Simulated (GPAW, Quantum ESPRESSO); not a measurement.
**Near-edge structure at the O K edge of RbHO (P2_1/m)**

Aim: the O K edge of RbHO (P2_1/m) by two routes, a Lanczos recursion (XSpectra) and a sum over empty bands (GPAW), to see which features are robust.

Main program and level: Quantum ESPRESSO 7.5; core-hole supercells, plane-wave PAW LDA (first program; GPAW 26.7.0 follows as the second).

**1. The structure**

The structure is monoclinic, space group P2_1/m (No. 11). Conventional cell: a = 4.172 Å, b = 4.156 Å, c = 5.952 Å, α = 90.00°, β = 104.16°, γ = 90.00°. Nearest to Rb lie 4 H at 2.78 to 3.17 Å and 6 O at 2.78 to 3.31 Å. Nearest to O lie 3 H at 0.97 to 2.76 Å and 6 Rb at 2.78 to 3.31 Å. H has 3 O at 0.97 to 2.76 Å and 2 H at 2.26 Å and 4 Rb at 2.78 to 3.17 Å nearest. Farther neighbours and most contacts between anions are not listed.

**2. The field without a hole (Quantum ESPRESSO)**

A plain self-consistent run shows whether there is a gap, which decides the set-up of the core-hole run.

The PAW data sets are made with ld1.x, with reconstruction data.

scf.in reads:

```
&control
   calculation='scf', prefix='x', pseudo_dir='../pp', outdir='tmp', tprnfor=.true.
/
&system
   ibrav=0, nat=6, ntyp=4, nbnd=20
   ecutwfc=50, ecutrho=360
   occupations='smearing', smearing='mv', degauss=0.015
/
&electrons
   conv_thr=6.0e-08, electron_maxstep=120
   mixing_beta=0.5
/
ATOMIC_SPECIES
Rb 1.0 Rb.lda-spn-kjpaw.UPF
O3 1.0 O.lda-n-kjpaw.UPF
O 1.0 O.lda-n-kjpaw.UPF
H 1.0 H.lda-n-kjpaw.UPF
CELL_PARAMETERS angstrom
  4.17235912 0.00000000 0.00000000
  0.00000000 4.15620205 0.00000000
  -1.45568187 0.00000000 5.77172594
ATOMIC_POSITIONS crystal
Rb   0.82666324 0.75000000 0.71171869
Rb   0.17333676 0.25000000 0.28828131
O3   0.67095847 0.75000000 0.23010741
O    0.32904153 0.25000000 0.76989259
H    0.52215110 0.75000000 0.07765031
H    0.47784890 0.25000000 0.92234969
K_POINTS automatic
7 7 5 0 0 0
```

Launch:

```
$ OMP_NUM_THREADS=1 mpirun --oversubscribe --bind-to none -np 4 pw.x -nk 4 -in scf.in > scf.out
```

The program printed:

```text
     [... banner and references ...]
using ibrav=0 with symmetry is DISCOURAGED, use correct ibrav instead

     G-vector sticks info
     --------------------

     Using Slab Decomposition

     bravais-lattice index     =            0
     lattice parameter (alat)  =       7.8846  a.u.
     unit-cell volume          =     675.4305 (a.u.)^3
     number of atoms/cell      =            6
     number of atomic types    =            4
     number of electrons       =        32.00
     number of Kohn-Sham states=           20
     kinetic-energy cutoff     =      50.0000  Ry
     charge density cutoff     =     360.0000  Ry
     scf convergence threshold =      6.0E-08
     mixing beta               =       0.5000
     number of iterations used =            8  plain     mixing
     Exchange-correlation= SLA  PZ   NOGX NOGC
                           (   1   1   0   0   0   0   0)

     celldm(1)=   7.884616  celldm(2)=   0.000000  celldm(3)=   0.000000
     celldm(4)=   0.000000  celldm(5)=   0.000000  celldm(6)=   0.000000

     crystal axes: (cart. coord. in units of alat)
               a(1) = (   1.000000   0.000000   0.000000 )
               a(2) = (   0.000000   0.996128   0.000000 )
               a(3) = (  -0.348887   0.000000   1.383324 )

     reciprocal axes: (cart. coord. in units 2 pi/alat)
               b(1) = (  1.000000 -0.000000  0.252209 )
               b(2) = (  0.000000  1.003887 -0.000000 )
               b(3) = (  0.000000  0.000000  0.722896 )

     PseudoPot. #1 for Rb:     Pseudo is Projector augmented-wave + core cor, Zval =  9.0

     ../pp/O.lda-n-kjpaw.UPF
     Pseudo is Projector augmented-wave + core cor, Zval =  6.0
     Shape of augmentation charge: PSQ
     Using radial grid of 1095 points,  4 beta functions with:
                l(1) =   0
                l(2) =   0
                l(3) =   1
                l(4) =   1
     Q(r) pseudized with 0 coefficients

     ../pp/O.lda-n-kjpaw.UPF
     Pseudo is Projector augmented-wave + core cor, Zval =  6.0
     Shape of augmentation charge: PSQ
     Using radial grid of 1095 points,  4 beta functions with:
                l(1) =   0
                l(2) =   0
                l(3) =   1
                l(4) =   1
     Q(r) pseudized with 0 coefficients

     ../pp/H.lda-n-kjpaw.UPF
     Pseudo is Projector augmented-wave, Zval =  1.0
     Shape of augmentation charge: PSQ
     Using radial grid of  929 points,  2 beta functions with:
                l(1) =   0
                l(2) =   0
     Q(r) pseudized with 0 coefficients

     atomic species   valence    mass     pseudopotential
     Rb                9.00     1.00000     Rb( 1.00)
     O3                6.00     1.00000     O ( 1.00)
     O                 6.00     1.00000     O ( 1.00)
     H                 1.00     1.00000     H ( 1.00)

      2 Sym. Ops. (no inversion) found ( 1 have fractional translation)

   Cartesian axes

     site n.     atom                  positions (alat units)
         1        Rb     tau(   1) = (   0.5783538   0.7470957   0.9845378  )
         2        Rb     tau(   2) = (   0.0727592   0.2490319   0.3987866  )
         3        O3     tau(   3) = (   0.5906770   0.7470957   0.3183132  )
         4        O      tau(   4) = (   0.0604360   0.2490319   1.0650112  )
         5        H      tau(   5) = (   0.4950599   0.7470957   0.1074156  )
         6        H      tau(   6) = (   0.1560531   0.2490319   1.2759088  )

     number of k points=    72  Marzari-Vanderbilt smearing, width (Ry)=  0.0150
                       cart. coord. in units 2pi/alat
        k(    1) = (   0.0000000   0.0000000   0.0000000), wk =   0.0081633
        k(    2) = (   0.0000000   0.0000000   0.1445793), wk =   0.0163265
        k(    3) = (   0.0000000   0.0000000   0.2891585), wk =   0.0163265
        k(    4) = (   0.0000000   0.1434125   0.0000000), wk =   0.0163265
[...]
total energy              =    -549.42514964 Ry
     estimated scf accuracy    <       0.05544703 Ry

[...]
total energy              =    -549.43510452 Ry
[...]
iteration # 11     ecut=    50.00 Ry     beta= 0.50
     Davidson diagonalization with overlap
     ethr =  1.89E-08,  avg # of iterations =  4.6

     total energy              =    -549.43510873 Ry
     estimated scf accuracy    <       0.00000324 Ry

     iteration # 12     ecut=    50.00 Ry     beta= 0.50
     Davidson diagonalization with overlap
     ethr =  1.01E-08,  avg # of iterations =  1.8

     total energy              =    -549.43510886 Ry
     estimated scf accuracy    <       0.00000054 Ry

     iteration # 13     ecut=    50.00 Ry     beta= 0.50
     Davidson diagonalization with overlap
     ethr =  1.68E-09,  avg # of iterations =  4.0

     End of self-consistent calculation

          k = 0.0000 0.0000 0.0000 (  4039 PWs)   bands (ev):

   -21.8336 -21.6943 -13.6189 -13.3833  -6.5279  -5.9670  -5.9051  -5.7080
    -5.6248  -5.5883  -0.9609  -0.6516   2.6579   2.6908   2.8848   2.9737
     6.0277   8.0896   9.9491  10.4234

          k = 0.0000 0.0000 0.1446 (  4030 PWs)   bands (ev):

   -21.8232 -21.7043 -13.6387 -13.3768  -6.4119  -5.9399  -5.9275  -5.6944
    -5.6456  -5.6174  -1.0950  -0.6827   2.6192   2.6668   2.8458   2.9985
     6.4271   8.1882   9.5304   9.8188

          k = 0.0000 0.0000 0.2892 (  4023 PWs)   bands (ev):

   -21.8008 -21.7260 -13.6683 -13.3687  -6.1651  -5.9397  -5.8808  -5.8073
[...]
7.3294   8.3533   8.5794   9.4078

          k = 0.0000 0.1434 0.0000 (  4019 PWs)   bands (ev):

[...]
6.4395   8.3620   9.8129  10.1327

          k = 0.0000 0.1434 0.1446 (  4037 PWs)   bands (ev):

[...]
6.8021   8.4681   9.6106   9.9064

[...]
k = 0.1429 0.0000-0.2531 (  4015 PWs)   bands (ev):

[...]
k = 0.1429 0.0000-0.1085 (  4036 PWs)   bands (ev):

[...]
k = 0.1429 0.1434-0.2531 (  4021 PWs)   bands (ev):

[...]
k = 0.1429 0.1434-0.1085 (  4028 PWs)   bands (ev):

[...]
k = 0.1429 0.2868-0.2531 (  4039 PWs)   bands (ev):

[...]
k = 0.4286 0.2868-0.0365 (  4038 PWs)   bands (ev):

[...]
k = 0.4286 0.4302 0.1081 (  4037 PWs)   bands (ev):

[...]
k = 0.4286 0.4302 0.2527 (  4039 PWs)   bands (ev):

[...]
k = 0.4286 0.4302 0.3972 (  4059 PWs)   bands (ev):

[...]
8.7844   8.8141   9.6650   9.9281

          k = 0.4286 0.4302-0.1811 (  4051 PWs)   bands (ev):

[...]
-5.8372  -5.7914  -1.0531  -0.8785   2.4931   2.5987   2.6508   2.7364
     8.8266   8.9816   9.6370   9.6678

          k = 0.4286 0.4302-0.0365 (  4058 PWs)   bands (ev):

   -21.7287 -21.7165 -13.5390 -13.4734  -6.3428  -6.2766  -6.0545  -5.9233
    -5.8828  -5.8488  -0.9723  -0.8201   2.5667   2.6157   2.6984   2.7490
     8.3170   8.4370  10.0687  10.6350

     the Fermi energy is     4.7072 ev

!    total energy              =    -549.43510914 Ry
     total all-electron energy =    -12212.543853 Ry
     estimated scf accuracy    <       0.00000004 Ry
     smearing contrib. (-TS)   =      -0.00000000 Ry
     internal energy E=F+TS    =    -549.43510914 Ry

     The total energy is F=E-TS. E is the sum of the following terms:
     one-electron contribution =     -47.11070358 Ry
     hartree contribution      =      39.08592604 Ry
     xc contribution           =     -54.77102953 Ry
     ewald contribution        =    -119.29887399 Ry
     one-center paw contrib.   =    -367.34042808 Ry

     convergence has been achieved in  13 iterations

     Forces acting on atoms (cartesian axes, Ry/au):

     atom    1 type  1   force =     0.00068791    0.00000000   -0.00265635
     atom    2 type  1   force =    -0.00069155    0.00000000    0.00265007
     atom    3 type  2   force =     0.01134260    0.00000000    0.02494195
     atom    4 type  3   force =    -0.01134032    0.00000000   -0.02493729
     atom    5 type  4   force =    -0.00945615    0.00000000   -0.02175615
     atom    6 type  4   force =     0.00945751    0.00000000    0.02175776

     Total force =     0.051399     Total SCF correction =     0.000350

     XML data file, charge density, pseudopotentials, collected wavefunctions

=------------------------------------------------------------------------------=
   JOB DONE.
=------------------------------------------------------------------------------=
```

Elapsed: 32 s, on 4 MPI ranks of Arm Neoverse V2, shared host; peak memory 0.18 GiB; 2.1 min of CPU time.

Absorbing atoms carry a label of their own (element plus a letter or digit), as the spectrum program needs them as separate species.

The mesh shows a gap of 3.00 eV, so the hole is first treated in a charged cell, without the excited electron.

**3. Spectrum without a core hole, O atom 3 (Quantum ESPRESSO)**

Without a hole the spectrum is the empty density of states of the right symmetry on the absorber, weighted by matrix elements. It needs only the small cell and serves as the baseline.

The absorber has 1 H at 0.97 Å, 1 Rb at 2.78 Å, 4 Rb at 2.91 to 3.02 Å and 1 Rb at 3.31 Å (7-fold, site symmetry m).

xspectra.in reads:

```
&input_xspectra
   calculation='xanes_dipole', edge='K'
   prefix='x', outdir='tmp', xiabs=2, xe0=4.529
   xonly_plot=.false., x_save_file='xanes.sav'
   xniter=3000, xcheck_conv=20, xerror=0.005
   xcoordcrys=.false., xepsilon(1)=1, xepsilon(2)=0, xepsilon(3)=0
/
&plot
   xnepoint=413, xemin=-10, xemax=45, terminator=.true., cut_occ_states=.true.
   xgamma=0.4
/
&pseudos
   filecore='../O.wfc'
/
&cut_occ
   cut_desmooth=0.1, cut_stepl=0.05, cut_stepu=0.05, cut_ierror=1e-5
/
6 6 4 0 0 0
```

Launch:

```
$ OMP_NUM_THREADS=1 mpirun --oversubscribe --bind-to none -np 4 xspectra.x -nk 4 -in xspectra.in > xspectra.out
```

The program printed:

```text
     [... banner and references ...]
Reading input_file

     calculation: xanes_dipole

     xepsilon  [cartesian coordinates]:   1.000000   0.000000   0.000000

     xonly_plot: FALSE
        => complete calculation: Lanczos + spectrum plot

     filecore (core-wavefunction file): ../O.wfc

     main plot parameters:
        cut_occ_states: TRUE
        gamma_mode:  constant
        -> using xgamma [eV]:  0.40
        xemin [eV]: -10.00
        xemax [eV]:  45.00
        xnepoint:  413
        xe0 [eV]:   4.529000 (energy zero read in input file)

[...]
Results of STEP 1 successfully written in x_save_file
     x_save_file name:
     ->  xanes.sav
     x_save_file version:  2

     ... End STEP 1 ...

     ... Begin STEP 2 ...

     The spectrum is calculated using the following parameters:
        xe0 [eV]:    4.5290
        the occupied states are elimintate from the spectrum
        xemin [eV]: -10.00
        xemax [eV]:  45.00
        xnepoint:  413
        constant broadening parameter [eV]:    0.400
        Core level energy [eV]:  -543.1
         (from electron binding energy of neutral atoms in X-ray data booklet)

     Cross-section successfully written in xanes.dat

     ... End STEP 2 ...

                                END JOB XSpectra
```

The job ended after 93 s (4 MPI ranks; peak memory 0.13 GiB; 6.1 min of CPU time).

The O K spectrum, O atom 3, no core hole (energy from the lowest empty level; intensity scaled to a mean of 1 over the first 20 eV; the points at xe0, where the cut of filled states can leave a spike, are interpolated; polarised curves are means over the symmetry-equivalent atoms):

```csv
E (eV),isotropic,ε ∥ x,ε ∥ y,ε ∥ z
-2.00,0.04,0.04,0.04,0.05
-1.25,0.05,0.05,0.05,0.07
-0.50,0.08,0.07,0.07,0.10
0.25,0.14,0.12,0.12,0.19
1.00,0.30,0.24,0.25,0.42
1.75,0.66,0.50,0.52,0.94
2.50,1.24,0.99,0.99,1.74
3.25,1.60,1.72,1.44,1.65
4.00,1.16,1.14,1.15,1.20
4.75,0.96,0.95,0.88,1.06
5.50,1.33,1.44,1.31,1.24
6.25,1.47,1.40,1.39,1.61
7.00,1.42,1.21,1.55,1.51
7.75,1.30,1.27,1.39,1.26
8.50,1.29,1.52,0.98,1.36
9.25,1.13,1.14,0.76,1.49
10.00,0.95,0.98,0.59,1.29
10.75,0.95,0.83,0.73,1.29
11.50,0.85,0.64,0.76,1.16
12.25,0.85,0.63,0.77,1.14
13.00,0.77,0.64,0.61,1.05
13.75,0.73,0.56,0.60,1.04
14.50,0.78,0.65,0.80,0.88
15.25,1.07,1.15,1.02,1.03
16.00,1.36,1.48,1.43,1.18
16.75,1.10,1.16,0.94,1.20
17.50,1.02,0.96,0.79,1.32
18.25,0.85,0.74,0.65,1.14
19.00,0.77,0.68,0.68,0.94
19.75,0.72,0.71,0.61,0.85
20.50,0.73,0.68,0.66,0.84
21.25,0.74,0.61,0.69,0.93
22.00,0.75,0.65,0.74,0.87
22.75,0.80,0.78,0.77,0.84
23.50,0.76,0.76,0.75,0.77
24.25,0.71,0.68,0.68,0.76
25.00,0.76,0.72,0.81,0.75
25.75,0.72,0.69,0.77,0.71
26.50,0.75,0.75,0.73,0.76
27.25,0.74,0.73,0.71,0.76
28.00,0.69,0.72,0.69,0.67
28.75,0.67,0.69,0.65,0.68
29.50,0.70,0.74,0.72,0.63
30.25,0.61,0.68,0.64,0.51
31.00,0.54,0.60,0.48,0.53
31.75,0.57,0.60,0.57,0.55
```

Main maxima below 24 eV (height): 3.3 eV (1.61), 6.7 eV (1.60), 8.1 eV (1.38), 12.4 eV (0.85), 15.9 eV (1.37) and 22.8 eV (0.80). A K edge sees empty p states on the absorber.

**4. Another broadening**

The final state's lifetime shortens with energy, so measured features broaden above the edge; the saved Lanczos coefficients are redrawn with a width that grows.

xspectra_plot.in reads:

```
&input_xspectra
   calculation='xanes_dipole', edge='K'
   prefix='x', outdir='tmp', xiabs=2, xe0=4.529
   xonly_plot=.true., x_save_file='xanes.sav'
   xniter=3000, xcheck_conv=20, xerror=0.005
   xcoordcrys=.false., xepsilon(1)=1, xepsilon(2)=0, xepsilon(3)=0
/
&plot
   xnepoint=413, xemin=-10, xemax=45, terminator=.true., cut_occ_states=.true.
   gamma_mode='variable', gamma_energy(1)=4, gamma_energy(2)=25, gamma_value(1)=0.3, gamma_value(2)=2.5
/
&pseudos
   filecore='../O.wfc'
/
&cut_occ
   cut_desmooth=0.1, cut_stepl=0.05, cut_stepu=0.05, cut_ierror=1e-5
/
6 6 4 0 0 0
```

Launch:

```
$ OMP_NUM_THREADS=1 xspectra.x -in xspectra_plot.in > xspectra_plot.out
```

The program printed:

```text
     [... banner and references ...]
Reading input_file
     -------------------------------------------------------------------------

     calculation: xanes_dipole

     xonly_plot: TRUE
        => only the spectrum plot

     main plot parameters:
        cut_occ_states: TRUE
        gamma_mode:  variable
        -> first, constant up to point ( 4.00, 0.30) [eV]
        -> then, linear up to point (25.00, 2.50) [eV]
        -> finally, constant up to xemax
        xemin [eV]: -10.00
        xemax [eV]:  45.00
        xnepoint:  413
[...]
xemin [eV]: -10.00
        xemax [eV]:  45.00
        xnepoint:  413
        energy-dependent broadening parameter:
         -> first, constant up to point ( 4.00, 0.30) [eV]
         -> then, linear up to point (25.00, 2.50) [eV]
         -> finally, constant up to xemax
        Core level energy [eV]:  -543.1
         (from electron binding energy of neutral atoms in X-ray data booklet)

     Cross-section successfully written in xanes.dat

     -------------------------------------------------------------------------
                                END JOB XSpectra
     -------------------------------------------------------------------------
[key lines of the parts left out:]
Fermi level [eV]:   3.0303
```

Wall time 6.1 s (1 MPI rank); peak memory 0.04 GiB.

With a Lorentzian half width 0.3 eV up to 4 eV, rising linearly to 2.5 eV at 25 eV (counted from xe0, 1.5 eV below the zero used here), the maxima are 3.3 eV (1.68), 6.5 eV (1.44) and 16.0 eV (1.00).

**5. Reference energy of the supercell (Quantum ESPRESSO)**

The photon energy needs a difference of total energies, so the cell and mesh of the coming hole run are first run without a hole.

scf.in reads:

```
&control
   calculation='scf', prefix='x', pseudo_dir='../pp', outdir='tmp', tprnfor=.true.
/
&system
   ibrav=0, nat=12, ntyp=3, nbnd=36
   ecutwfc=50, ecutrho=360
   occupations='fixed'
/
&electrons
   conv_thr=1.2e-07, electron_maxstep=120
   mixing_beta=0.5
/
ATOMIC_SPECIES
Rb 1.0 Rb.lda-spn-kjpaw.UPF
O 1.0 O.lda-n-kjpaw.UPF
H 1.0 H.lda-n-kjpaw.UPF
CELL_PARAMETERS angstrom
  -4.17235912 4.15620205 0.00000000
  -4.17235912 -4.15620205 0.00000000
  2.71667724 0.00000000 5.77172594
ATOMIC_POSITIONS crystal
Rb   0.31752772 0.56752772 0.71171869
Rb   0.81752773 0.06752772 0.71171869
Rb   0.18247227 0.93247227 0.28828131
Rb   0.68247227 0.43247228 0.28828131
O    0.15457447 0.40457447 0.23010741
O    0.65457447 0.90457447 0.23010741
O    0.34542553 0.09542553 0.76989259
O    0.84542553 0.59542553 0.76989259
H    0.15274961 0.40274961 0.07765031
H    0.65274961 0.90274961 0.07765031
H    0.34725039 0.09725040 0.92234969
H    0.84725039 0.59725039 0.92234969
K_POINTS automatic
3 3 3 0 0 0
```

Launch:

```
$ OMP_NUM_THREADS=1 mpirun --oversubscribe --bind-to none -np 4 pw.x -nk 4 -in scf.in > scf.out
```

The program printed:

```text
     [... banner and references ...]
[banner, memory and clock lines left out]
Found identity + ( -0.5000  0.5000  0.0000) symmetry
     This is a supercell, fractional translations are disabled
     using ibrav=0 with symmetry is DISCOURAGED, use correct ibrav instead

     G-vector sticks info

     bravais-lattice index     =            0
     lattice parameter (alat)  =      11.1290  a.u.
     unit-cell volume          =    1350.8609 (a.u.)^3
     number of atoms/cell      =           12
[...]
Forces acting on atoms (cartesian axes, Ry/au):

     atom    1 type  1   force =     0.00071023    0.00000071   -0.00273183
     atom    2 type  1   force =     0.00070923   -0.00000162   -0.00273491
     atom    3 type  1   force =    -0.00070923    0.00000162    0.00273491
[...]
atom   11 type  3   force =     0.00943276   -0.00000011    0.02168254
     atom   12 type  3   force =     0.00943473    0.00000009    0.02168703

     Total force =     0.072611     Total SCF correction =     0.000100

     XML data file, charge density, pseudopotentials, collected wavefunctions
[key lines of the parts left out:]
!    total energy              =   -1098.87008044 Ry
convergence has been achieved in  13 iterations
```

It took 42 s on 4 MPI ranks; peak memory 0.29 GiB; 2.8 min of CPU time.

Reference energy: -332320.246 eV with the cores included.

(Continued in part 2 of 5.)

[Banner, clock and machine lines of the logs are left out without a mark of their own.]

[Logs are printed without paths, hosts, clocks, repeated set-up lines and the standing remarks that a program may print on its own settings, such as how far it seeks lower states.]

[Hosts, paths, dates, database ids (printed as entryN), source tags and the programs' standing remarks are cut or masked in the printed files.]

[Lists of maxima count a maximum above −3 eV only where it reaches 4 % of the highest in the window and stands out from its surroundings by 2 % of it (1.5 % where it reaches 55 %); shoulders and weaker maxima are passed over, and of the rest the first, up to two pre-edge ones and the few strongest are named.]
